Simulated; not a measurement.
## Predicting a coupling of YMn2Si2 from a short series in isotropic strain

How does one exchange coupling of YMn2Si2 follow strain? One row of the series is withheld as a test of the fit.

Main program and level: unnamed code; r²SCAN; plane-wave spin-polarised DFT, collinear, default PAW files, exchange couplings from one run's states.

The database entry behind the starting cell has ideal inner coordinates that were not refined, so it need not match the best structure at ambient conditions.

In doubt: couplings from runs with rigid moments are approximate, which bears on exchange couplings and what follows from them; warnings of the run leave room for a lower electronic state (in some of the runs), so energies may not be the lowest and differences between runs may mislead.

**1. The structure**

The structure is tetragonal, space group I4/mmm (No. 139). Conventional cell: a = 3.924 Å, b = 3.924 Å, c = 10.457 Å, α = 90.00°, β = 90.00°, γ = 90.00°. Y has 8 Si at 3.07 Å and 8 Mn at 3.27 Å nearest. Mn has 4 Si at 2.36 Å and 4 Mn at 2.77 Å and 4 Y at 3.27 Å nearest. Si has 4 Mn at 2.36 Å and 1 Si at 2.61 Å and 4 Y at 3.07 Å nearest. Farther neighbours are not listed.

**2. The reference run**

input.yaml

```yaml
crystal:
  lattice:
    - [-1.962, 1.962, 5.2285]
    - [1.962, -1.962, 5.2285]
    - [1.962, 1.962, -5.2285]
  atoms:
    - { symbol: "Y", position: [0.0, 0.0, 0.0] }
    - { symbol: Mn, position: [0.75, 0.25, 0.5], spin: 2.3 }
    - { symbol: Mn, position: [0.25, 0.75, 0.5], spin: 2.3 }
    - { symbol: Si, position: [0.375, 0.375, 0.0] }
    - { symbol: Si, position: [0.625, 0.625, 0.0] }
magnetization:
  spin_polarized: true
kpoints:
  mp_grid: { grid: [14, 14, 14] }
  band_path:
    path:
      - [0.0, 0.0, 0.0]
      - [0.0, 0.0, 0.5]
      - [0.25, 0.25, 0.25]
      - [0.0, 0.5, 0.0]
      - [0.0, 0.0, 0.0]
      - [0.5, 0.5, -0.5]
      - [0.2852033335, 0.7147966665, -0.2852033335]
    npoints: 11
hamiltonian:
  xc: r2scan
scf:
  occupations: { method: fermi_dirac, width: 0.05 }
  lower_state_search: "off"
output:
  write_bands: true
  eigenstates:
    nscf_kmesh: { grid: [14, 14, 14] }
    top_band: c50
    exchange_couplings: { magnetic: [{ species: Mn }], moments: rigid }
checkpoint:
  read: ground.run
```

Run with:

```console
dft run input.yaml --threads 4 --pin off --max-ram 8192MiB --backend cpu --events-out ev --progress --plain --runs-dir out
```

Numbers of over 12 decimals in the logs are rounded to 6 here.

The log of the run:

```text
[...]
k-point 0 ↑: bands = [... 21 lower, 11.0099, 11.0750, 11.2527, 12.0574, 12.0574, 12.4315, 13.1539, 15.1175, ... 4 higher]
  k-point 1 ↑: bands = [... 21 lower, 10.9685, 11.0773, 11.2003, 11.8531, 12.0183, 12.3555, 13.2677, 14.3940, ... 4 higher]
  k-point 2 ↑: bands = [... 21 lower, 10.9328, 11.0414, 11.0639, 11.5177, 11.8986, 12.1930, 13.4056, 13.5312, ... 4 higher]
  k-point 243 ↓: bands = [... 21 lower, 11.4609, 12.4372, 14.6910, 14.6910, 14.9183, 15.3909, 15.5083, 15.8716, ... 4 higher]
[key lines of the parts left out:]
SCF converged after 3 iterations
Magnetization: 4.2333 μB (26.6166 up, 22.3834 down)
Free energy (F): -12948.916366 eV
Fermi energy:    12.794006 eV
```

Elapsed: 4.8 min, on 4 threads of Arm Neoverse V1, shared host; peak memory 2.2 GiB; 19 min of CPU time.

The state is ferromagnetic, the couplings are taken by the formula for rigid moments, and E = −Σ J_ij e_i·e_j over ordered pairs of unit vectors. The series follows the Mn–Mn pairs at 3.92 Å that are the strongest in this run. The other runs scale the cell and the atoms with it by 1 + ε, without relaxing, and converge the same order anew.

**3. The series**

| strain ε (%) | J (meV) | mean-field temperature (K) | largest moment (μB) | cheapest rotation on the mesh | gap |
| --- | --- | --- | --- | --- | --- |
| -4 | 11.61 | 1162 | 1.95 | negative | none |
| -2 | ? | ? | ? | ? | ? |
| 0 | 13.3 | 798 | 2.25 | negative | none |
| +2 | 14.46 | 986 | 2.43 | negative | none |

The cheapest rotation is the lowest energy of a small turn of the moments; a negative one marks a state that is not the lowest by its couplings. Wanted: J at strain ε = -2 %.

**4. The fit**

J is a net of several terms, and no law is assured; as a first guess try a power of the distance, |J| ∝ d^(−n), a straight line of ln|J| against ln(1 + ε): ln|J| = a + b ln(1 + ε), with n = −b.

| x = ln(1 + ε) | y = ln\|J\| | x − x̄ | y − ȳ | fit |
| --- | --- | --- | --- | --- |
| -0.04082 | 2.452 | -0.0338 | -0.118 | 2.449 |
| 0 | 2.588 | 0.00701 | 0.0174 | 2.595 |
| 0.01980 | 2.671 | 0.0268 | 0.101 | 2.666 |

With x̄ = -0.007006 and ȳ = 2.570, least squares gives b = Σ(x − x̄)(y − ȳ)/Σ(x − x̄)² = 3.577 and a = ȳ − b x̄ = 2.595. At x = -0.02020 the line gives y = 2.523, so J = 12.5 meV.

**5. Results**

| Quantity | Value |
| --- | --- |
| J predicted by the fit | 12.5 meV |
| J of the withheld run | 12.5 meV |
| mean-field temperature of the withheld run | 1041 K |
| largest moment of the withheld run | 2.10 μB |
| its cheapest rotation and gap | negative, none |

**Reading.** The fit predicts 12.5 meV, and the withheld run gave 12.5 meV: a miss of under 1 %. The line holds the rows used within 1 % of J. The mean exponent is n = -3.6; between neighbouring rows it runs from -4.2 to -3.3. This coupling grows as the lattice expands, against what falling overlap alone would give. In 4 of the 4 runs the program gave no Tyablikov temperature (state not lowest). In every row the state is not the lowest by its own couplings, so another order may lie lower. At -4 and -2 another pair is stronger than the one followed. Where the cheapest rotation is negative the state is not the lowest by its own couplings, or nearly so, and the mean-field temperature can be that of another order; the fit is made on J alone.

What this leaves open: Computed site moments are counted inside spheres whose size follows the cell. Couplings at rigid moments can miss size and sign. Atoms were strained with the cell and not relaxed. Temperatures are mean-field values for classical spins, which lie above the model's own transition. Against total energies, these couplings put the other orders at 94 meV («antiferro q=(0,1/2,0) +−+−», self-consistent 45), -1.2 meV («antiferro +−», self-consistent 64) and 103 meV («antiferro q=(1/2,1/2,1/2) +−−+», self-consistent 85) a magnetic atom above «ferro ++» (free energies at a smearing of 0.05 eV; pairs out to 11.8 Å, the last 1 Å of which moves the sums by up to 4.6 meV; q in fractions of the reciprocal vectors of the smallest cell). The cell is a database entry; whether it is the phase that this substance takes at low temperature was not checked, so the results belong to this structure alone. The program's own search for lower states was off in the run that this rests on.

[Logs and program files are shortened in this print: banners, set-up blocks, solver, clock and traceback lines can be left out without a mark of their own.]

[Logs are printed without paths, hosts, clocks, repeated set-up lines and the standing remarks that a program may print on its own settings, such as how far it seeks lower states.]

[Hosts, paths, dates, database ids (printed as entryN), source tags and the programs' standing remarks are cut or masked in the printed files.]

[Where a cell is said to come from a database of computed structures, the database is the Materials Project.]
